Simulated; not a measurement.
Entries from a set of simulations; values are calculated unless marked as measured.

## AgO (F-43m): the cell at rest

The structure is cubic, space group F-43m (No. 216). The conventional cell has a = 5.047 Å, b = 5.047 Å, c = 5.047 Å, α = 90.00°, β = 90.00°, γ = 90.00°. Nearest to Ag lie 4 O at 2.19 Å. O has 4 Ag at 2.19 Å nearest. Farther neighbours and most contacts between anions are not listed.

```yaml
method: DFT PBE, scalar-relativistic, plane waves, norm-conserving pseudopotentials
program: unnamed code
settings_of_one_run: cutoff 1240 eV, 16×16×16 k-mesh, Methfessel-Paxton occupations, smearing width 0.15 eV
cost: 4 runs, 48 s in all on 4 threads of Arm Neoverse V2, shared host (the runs of this entry)
notes: The runs are without spin polarisation, although the cell has an odd electron count.
space_group_after_relaxation_within_0p01_a: F-43m
lattice_constant_a: 5.047 Å
lattice_constant_b: 5.047 Å
lattice_constant_c: 5.047 Å
volume_per_atom: 16.1 Å³
```

The forces vanish by symmetry and the pressure is -0.006 GPa, within the tolerances set. The cell now holds 16.07 Å³/atom. The relaxation keeps the symmetry of its start, so it says nothing on stability against lower symmetry.

[Logs are printed without paths, hosts, clocks, repeated set-up lines and the standing remarks that a program may print on its own settings, such as how far it seeks lower states.]

[Hosts, paths, dates, database ids (printed as entryN), source tags and the programs' standing remarks are cut or masked in the printed files.]
